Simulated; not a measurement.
## LiBr: converging an optical spectrum

Which mesh, basis and number of bands does the spectrum of LiBr need?

Program: an electronic-structure code. Level of theory: DFT, PBE, plane-wave PAW, default files, scalar-relativistic, independent-particle optical response without local fields. Results are calculated unless marked as measured.

## (1) Starting point

The structure is cubic, space group Fm-3m (No. 225). The conventional cell has a = 5.501 Å, b = 5.501 Å, c = 5.501 Å, α = 90.00°, β = 90.00°, γ = 90.00°. Br has 6 Li at 2.75 Å nearest. Li has 6 Br at 2.75 Å nearest. Farther neighbours and most contacts between anions are not listed.

As a file:

```cif
data_structure
_symmetry_space_group_name_H-M 'P 1'
_symmetry_Int_Tables_number 1
_cell_length_a 3.8900
_cell_length_b 3.8900
_cell_length_c 3.8900
_cell_angle_alpha 60.000
_cell_angle_beta 60.000
_cell_angle_gamma 60.000
_cell_volume 41.62
loop_
_atom_site_label
_atom_site_type_symbol
_atom_site_fract_x
_atom_site_fract_y
_atom_site_fract_z
_atom_site_occupancy
Br1 Br 0.50000 0.50000 0.50000 1
Li2 Li 0.00000 0.00000 0.00000 1
```

## (2) Ground state and bands

The self-consistent density comes first; it also tells whether there is a gap, which decides the occupations and the need for a Drude term.

The input, input.yaml:

```yaml
crystal:
  lattice:
    - [0.0, 2.75065, 2.75065]
    - [2.75065, 0.0, 2.75065]
    - [2.75065, 2.75065, 0.0]
  atoms:
    - { symbol: Br, position: [0.5, 0.5, 0.5] }
    - { symbol: Li, position: [0.0, 0.0, 0.0] }
kpoints:
  mp_grid: { grid: [7, 7, 7] }
  band_path:
    path:
      - [[0.0, 0.0, 0.0], [0.5, 0.0, 0.5], [0.5, 0.25, 0.75], [0.375, 0.375, 0.75], [0.0, 0.0, 0.0], [0.5, 0.5, 0.5], [0.625, 0.25, 0.625], [0.5, 0.25, 0.75], [0.5, 0.5, 0.5], [0.375, 0.375, 0.75]]
      - [[0.625, 0.25, 0.625], [0.5, 0.0, 0.5]]
    npoints: 5
scf:
  occupations: { method: fermi_dirac, width: 0.05 }
  n_extra_bands: 6
hamiltonian:
  xc: pbe
  pseudopotentials: { kind: paw }
output:
  forces: true
  stress: true
  populations: true
  write_bands: true
```

Run with:

```sh
> dft run input.yaml --threads 4 --pin off --max-ram 8192MiB --backend cpu --events-out ev --progress --plain --runs-dir out
```

The program printed:

```text
[...]
Crystal: 2 atoms, lattice volume = 41.623 Å³
Basis set: ecut = 420 eV, 869 PW (Γ), exchange–correlation on 54×54×54 points (8 copies of the dense FFT grid, shifted against one another)
Bands: 11, of which v1, the nominal top of the filled ones, is band 5 counted from 1 (4 counted from 0)
[...]
Space group: Fm-3m (ITA 225), of the structure as read, at distance tolerance 3.5e-5 Å
k-points: 20 of 343
[...]
preconditioner: auto → none  [insulator: Δε(μ)=4.935 eV  Ē_g=14.563 eV  σ=0.050 eV  W_gap=1.00  n_scr=8 (ndim 8)  ℏωp=16.3 eV  f_vac=0.000  D(μ)=0.00/eV (n_scr^D=0)  ε∞_Penn≈2.2]
[...]
SCF 1 converged in 6 iterations: F = -2990.959298 eV  dr2 = 2.86e-8
[...]
SCF converged after 6 iterations
Free energy (F): -2990.959298 eV
[...]
Fermi energy:    4.580982 eV
[...]
```

Run time: 1.6 s. Hardware: 4 threads of Arm Neoverse V2, shared host; peak memory 0.34 GiB; 1.9 s of CPU time.

There is a gap, 4.93 eV on the path, so no carriers' term is needed. The cell is left with a pressure of 0.1 GPa, as it stands unrelaxed at this level.

## (3) Spectrum

The spectrum is a sum over vertical transitions between filled and empty bands at the fixed density, so many empty bands are needed.

input.yaml, the sections that differ from step 2:

```yaml
kpoints:
  mp_grid: { grid: [7, 7, 7] }
scf:
  occupations: { method: fixed }
output:
  optics:
    e_range: [0, 15]
    de: 0.05
    sigma: 0.15
    nscf_kmesh: { grid: [10, 10, 10] }
    bands: { spectra_wanted_up_to: 15 }
# crystal, hamiltonian: as in step 2
```

The program printed:

```text
[...]
Crystal: 2 atoms, lattice volume = 41.623 Å³
Basis set: ecut = 420 eV, 869 PW (Γ)
Bands: 9, of which v1, the nominal top of the filled ones, is band 5 counted from 1 (4 counted from 0)
[...]
k-points: 20 of 343
[...]
SCF 1 converged in 6 iterations: F = -2990.959305 eV  dr2 = 8.62e-13
[...]
SCF converged after 6 iterations
Free energy (F): -2990.959305 eV
[...]
Fermi energy:    2.039761 eV
[...]
(head of the table of spectra)
# eps_inf(xx yy zz) = 3.734663 3.734663 3.734663
# eps_inf_bands = all
# eps_inf_summed_bands(xx yy zz) = 3.720311 3.720311 3.720311
# eps_inf_completed(xx yy zz) = 3.734663 3.734663 3.734663
# k_sum = mesh_cells
# eps2_relative_error = 0.0008
# eps_inf_relative_error = 0.0039
# f_sum_n_eff(xx yy zz) = 8.184347 8.184347 8.184347 of n_electrons = 10.000000
# f_sum_n_eff_momentum_only(xx yy zz) = 7.912718 7.912718 7.912718
# n_bands = 20
# n_bands_set_by = photon_energy
# valid_up_to_ev = 24.289291
# evaluated_top_ev = 76.400000
# all_electron_strengths = true
# band_completion = completed
# lanczos_steps = 6
# wanted_up_to_ev = 15.000000
# change_inside_cells = 0.0001 (estimated)
```

The job ended after 3.1 s (4 threads; peak memory 0.5 GiB).

Im ε, any direction against photon energy; read off at these points:

| photon energy (eV) | Im ε, any direction |
| --- | --- |
| 4.50 | 0 |
| 5.00 | 0.216 |
| 5.50 | 0.767 |
| 6.00 | 3.20 |
| 6.50 | 4.78 |
| 7.00 | 4.76 |
| 7.50 | 9.60 |
| 7.60 | 10.2 |
| 8.00 | 4.17 |
| 8.50 | 8.06 |
| 8.60 | 8.29 |
| 9.00 | 7.59 |
| 9.50 | 6.33 |
| 10.00 | 4.32 |
| 10.50 | 4.48 |
| 11.00 | 2.97 |
| 11.50 | 2.07 |
| 12.00 | 1.90 |
| 12.50 | 1.02 |
| 13.00 | 0.781 |
| 13.50 | 0.733 |
| 14.00 | 0.734 |
| 14.50 | 0.645 |
| 15.00 | 0.676 |

The most distinct maxima of the Im ε, any direction lie at 7.60 and 8.60 eV, the highest at 7.6 eV. 

## (4) K-mesh of the sum at mesh points

A plain sum over mesh points converges slowly, because sharp features of the joint density of states are sampled at few places.

input.yaml, as its differences from that of step 3:

```diff
@@ -20,3 +20,4 @@
     sigma: 0.15
-    nscf_kmesh: { grid: [10, 10, 10] }
+    nscf_kmesh: { grid: [4, 4, 4] }
+    kdotp_interpolation: "off"
     bands: { spectra_wanted_up_to: 15 }
```

The other runs of the series differ from it in this setting alone.

| k-mesh of the sum at mesh points | electronic dielectric constant ε∞, mean over x, y and z (by symmetry where fewer were run) | against the last (%) | curve against the last (%) | time | memory (GiB) |
| --- | --- | --- | --- | --- | --- |
| 4×4×4 | 3.921 | +5.00 | 71.3 | 1.2 s | 0.3 |
| 6×6×6 | 3.752 | +0.47 | 40.1 | 1.1 s | 0.3 |
| 8×8×8 | 3.736 | +0.04 | 25.2 | 1.4 s | 0.31 |
| 10×10×10 | 3.735 | +0.00 | 23.0 | 1.5 s | 0.33 |
| 14×14×14 | 3.734 | -0.00 | 12.8 | 2.2 s | 0.37 |
| 18×18×18 | 3.734 | +0.00 | 0.0 | 3.3 s | 0.42 |

The curve's departure is the area between Im ε of a run and of the last, over the area under the last, as far as both reach. Times are for 4 threads of Arm Neoverse V2, shared host.

The Im ε has structure finer than the step of the table below, so its rows give means over 0.5 eV, whole bins alone (the curve runs from 0 to 15 eV). Peaks (eV: height): 4×4×4 6.10: 13.6, 7.55: 21.2, 8.35: 7.49, 9.35: 9.17, 9.70: 6.10, 10.60: 8.43, 12.50: 3.38; 10×10×10 6.35: 6.48, 7.20: 8.54, 7.85: 11.3, 8.95: 9.26, 9.95: 6.64; 18×18×18 6.40: 5.26, 6.85: 5.94, 7.55: 10.2, 8.65: 8.87.

The runs together. Im ε against photon energy; means over each step:

| photon energy (eV) | 4×4×4 | 10×10×10 | 18×18×18 |
| --- | --- | --- | --- |
| 4.0 | 0 | 0 | 0 |
| 4.5 | 0.0614 | 0.00393 | 8.0e-4 |
| 5.0 | 1.43 | 0.192 | 0.234 |
| 5.5 | 0.393 | 0.852 | 0.779 |
| 6.0 | 9.59 | 2.71 | 3.15 |
| 6.5 | 0.636 | 5.37 | 4.64 |
| 7.0 | 3.85 | 5.25 | 4.83 |
| 7.5 | 14.8 | 6.88 | 8.74 |
| 8.0 | 3.04 | 6.49 | 4.96 |
| 8.5 | 3.92 | 6.12 | 7.07 |
| 9.0 | 5.39 | 8.52 | 7.60 |
| 9.5 | 6.01 | 5.59 | 6.61 |
| 10.0 | 2.86 | 5.41 | 4.37 |
| 10.5 | 5.19 | 3.97 | 4.34 |
| 11.0 | 6.66 | 2.97 | 3.02 |
| 11.5 | 2.60 | 2.02 | 2.15 |
| 12.0 | 0.216 | 2.00 | 1.73 |
| 12.5 | 1.94 | 0.740 | 1.03 |
| 13.0 | 1.01 | 1.05 | 0.777 |
| 13.5 | 0.234 | 0.664 | 0.753 |
| 14.0 | 0.944 | 0.694 | 0.691 |
| 14.5 | 0.531 | 0.574 | 0.660 |

From 6×6×6 on, the result stays within 1 % of the last run, at 32 % of its time. The curve still moves by 13 % between the last two runs.

## (5) K-mesh with k·p interpolation

Interpolation inside the mesh's cells should converge on much coarser meshes.

input.yaml, as its differences from that of step 4:

```diff
@@ -21,3 +21,2 @@
     nscf_kmesh: { grid: [4, 4, 4] }
-    kdotp_interpolation: "off"
     bands: { spectra_wanted_up_to: 15 }
```

The other runs of the series differ from it in this setting alone.

| k-mesh with k·p interpolation | electronic dielectric constant ε∞, mean over x, y and z (by symmetry where fewer were run) | against the last (%) | main peak (eV) | curve against the last (%) | time | memory (GiB) |
| --- | --- | --- | --- | --- | --- | --- |
| 4×4×4 | 3.736 | +0.03 | 7.59 | 0.3 | 1.6 s | 0.45 |
| 6×6×6 | 3.735 | +0.01 | 7.59 | 0.1 | 2.5 s | 0.46 |
| 8×8×8 | 3.735 | +0.00 | 7.59 | 0.0 | 2.3 s | 0.48 |
| 10×10×10 | 3.735 | +0.00 | 7.59 | 0.0 | 3.1 s | 0.5 |
| 16×16×16 | 3.735 | +0.00 | 7.59 | 0.0 | 5.4 s | 0.67 |

Times are for 4 threads of Arm Neoverse V2, shared host.

The runs together. Im ε against photon energy; read off at these points:

| photon energy (eV) | 4×4×4 | 8×8×8 = 16×16×16 |
| --- | --- | --- |
| 4.50 | 0 | 0 |
| 5.00 | 0.215 | 0.216 |
| 5.50 | 0.768 | 0.767 |
| 6.00 | 3.21 | 3.20 |
| 6.50 | 4.78 | 4.78 |
| 7.00 | 4.76 | 4.76 |
| 7.50 | 9.60 | 9.60 |
| 7.60 | 10.2 | 10.2 |
| 8.00 | 4.17 | 4.17 |
| 8.50 | 8.09 | 8.06 |
| 8.60 | 8.30 | 8.29 |
| 9.00 | 7.62 | 7.59 |
| 9.50 | 6.35 | 6.33 |
| 10.00 | 4.32 | 4.32 |
| 10.50 | 4.47 | 4.49 |
| 11.00 | 2.96 | 2.97 |
| 11.50 | 2.08 | 2.07 |
| 12.00 | 1.89 | 1.90 |
| 12.50 | 1.02 | 1.02 |
| 13.00 | 0.782 | 0.781 |
| 13.50 | 0.741 | 0.733 |
| 14.00 | 0.725 | 0.733 |
| 14.50 | 0.653 | 0.645 |
| 15.00 | 0.675 | 0.676 |

Even the cheapest run, 4×4×4, lies within 1 % of the last. The whole curve is within 5 % from 4×4×4 on.

## (6) Number of bands

Each empty band adds transitions at higher energy and a little to the static response.

input.yaml, as its differences from that of step 5:

```diff
@@ -20,3 +20,3 @@
     sigma: 0.15
-    nscf_kmesh: { grid: [4, 4, 4] }
-    bands: { spectra_wanted_up_to: 15 }
+    nscf_kmesh: { grid: [10, 10, 10] }
+    bands: { spectra_wanted_up_to: 6 }
```

The other runs of the series differ from it in this setting alone.

| number of bands | ε∞ from the summed bands alone | against the last (%) | main peak (eV) | time | memory (GiB) |
| --- | --- | --- | --- | --- | --- |
| 11 bands | 3.6 | -3.55 | 7.59 | 2.4 s | 0.45 |
| 14 bands | 3.688 | -1.18 | 7.59 | 3.1 s | 0.49 |
| 20 bands | 3.72 | -0.32 | 7.59 | 3.1 s | 0.5 |
| 30 bands | 3.729 | -0.08 | 7.59 | 3.8 s | 0.56 |
| 52 bands | 3.732 | +0.00 | 7.59 | 5.4 s | 0.64 |

Times are for 4 threads of Arm Neoverse V2, shared host.

The runs together. The Im ε, 11 bands = 20 bands = 52 bands by photon energy; read off at these points:

| photon energy (eV) | Im ε, 11 bands = 20 bands = 52 bands |
| --- | --- |
| 4.500 | 0 |
| 4.750 | 0.00672 |
| 5.000 | 0.215 |
| 5.250 | 0.537 |
| 5.500 | 0.767 |
| 5.750 | 1.13 |
| 6.000 | 3.20 |
| 6.250 | 4.97 |
| 6.500 | 4.78 |
| 6.750 | 4.63 |
| 7.000 | 4.76 |
| 7.250 | 5.70 |
| 7.500 | 9.60 |
| 7.600 | 10.2 |
| 7.750 | 8.59 |

From 20 bands on, the result stays within 1 % of the last run, at 58 % of its time. With the program's estimate for the higher bands added, the runs give 3.734 to 3.735, so the estimate removes most of this error.

## (7) Basis size

The basis has to describe filled and empty states alike.

input.yaml, as its differences from that of step 6:

```diff
@@ -15,2 +15,4 @@
   pseudopotentials: { kind: paw }
+basis:
+  ecutwfc: 230.0
 output:
@@ -21,2 +23,2 @@
     nscf_kmesh: { grid: [10, 10, 10] }
-    bands: { spectra_wanted_up_to: 6 }
+    bands: { spectra_wanted_up_to: 15 }
```

The other runs of the series differ from it in this setting alone.

| basis size | electronic dielectric constant ε∞, mean over x, y and z (by symmetry where fewer were run) | against the last (%) | main peak (eV) | curve against the last (%) | time | memory (GiB) |
| --- | --- | --- | --- | --- | --- | --- |
| 230 eV | 3.707 | -0.73 | 7.63 | 4.3 | 2.2 s | 0.49 |
| 290 eV | 3.731 | -0.11 | 7.59 | 0.5 | 2.3 s | 0.5 |
| 360 eV | 3.734 | -0.01 | 7.59 | 0.0 | 2.6 s | 0.51 |
| 420 eV | 3.735 | -0.00 | 7.59 | 0.0 | 3.1 s | 0.5 |
| 520 eV | 3.735 | -0.00 | 7.59 | 0.0 | 3.1 s | 0.54 |
| 670 eV | 3.735 | +0.00 | 7.59 | 0.0 | 4.3 s | 0.56 |

Times are for 4 threads of Arm Neoverse V2, shared host.

Even the cheapest run, 230 eV, lies within 1 % of the last. The whole curve is within 5 % from 230 eV on.

## (8) K-mesh of the static perturbation run

This series holds local fields and the functional's kernel, unlike the sums above. Perturbation theory needs no empty bands, but the field response converges with the mesh more slowly than the energy.

input.yaml, the sections that differ from step 7:

```yaml
kpoints:
  mp_grid: { grid: [4, 4, 4] }
dielectric:
  field_mesh: kpoints
# crystal, scf, hamiltonian: as in step 7
# basis: removed
# output: removed
```

The other runs of the series differ from it in this setting alone.

| k-mesh of the static perturbation run | electronic dielectric constant ε∞, mean over x, y and z (by symmetry where fewer were run) | against the last (%) | time | memory (GiB) |
| --- | --- | --- | --- | --- |
| 4×4×4 | 3.349 | -2.14 | 0.56 s | 0.31 |
| 5×5×5 | 3.396 | -0.77 | 0.92 s | 0.31 |
| 7×7×7 | 3.42 | -0.09 | 1.2 s | 0.33 |
| 9×9×9 | 3.422 | +0.00 | 1.9 s | 0.36 |

Times are for 4 threads of Arm Neoverse V2, shared host.

From 5×5×5 on, the result stays within 1 % of the last run, at 49 % of its time.

## (9) What came out

```yaml
k_mesh_of_the_sum_at_mesh_points: 6×6×6 (3.752, 1.1 s)
k_mesh_with_k_p_interpolation: 4×4×4 (3.736, 1.6 s)
number_of_bands: 20 bands (3.720, 3.1 s)
basis_size: 230 eV (3.707, 2.2 s)
k_mesh_of_the_static_perturbation_run: 5×5×5 (3.396, 0.92 s)
```

Settings that hold the static response within 1 %: k-mesh of the sum at mesh points: 6×6×6; number of bands (summed bands alone): 20 bands; k-mesh of the static perturbation run: 5×5×5; basis size: 230 eV; k-mesh with k·p interpolation: 4×4×4. The static response is most sensitive to the k-mesh of the sum at mesh points, where the cheapest run is off by 5.0 %. For the whole curve within 5 %: k-mesh with k·p interpolation: 4×4×4; basis size: 230 eV. Converging each setting alone doesn't prove that they hold together. Convergence concerns the numerics only. In the base spectrum excitons and phonon-assisted transitions are missing, and so are local fields; PBE gaps are as a rule too small, which pulls the onset down and ε∞ up. In the base run ε includes the program's bounded estimate of what the bands above those summed add.

[Logs are printed without paths, hosts, clocks, repeated set-up lines and the standing remarks that a program may print on its own settings, such as how far it seeks lower states.]

[Hosts, paths, dates, database ids (printed as entryN), source tags and the programs' standing remarks are cut or masked in the printed files.]
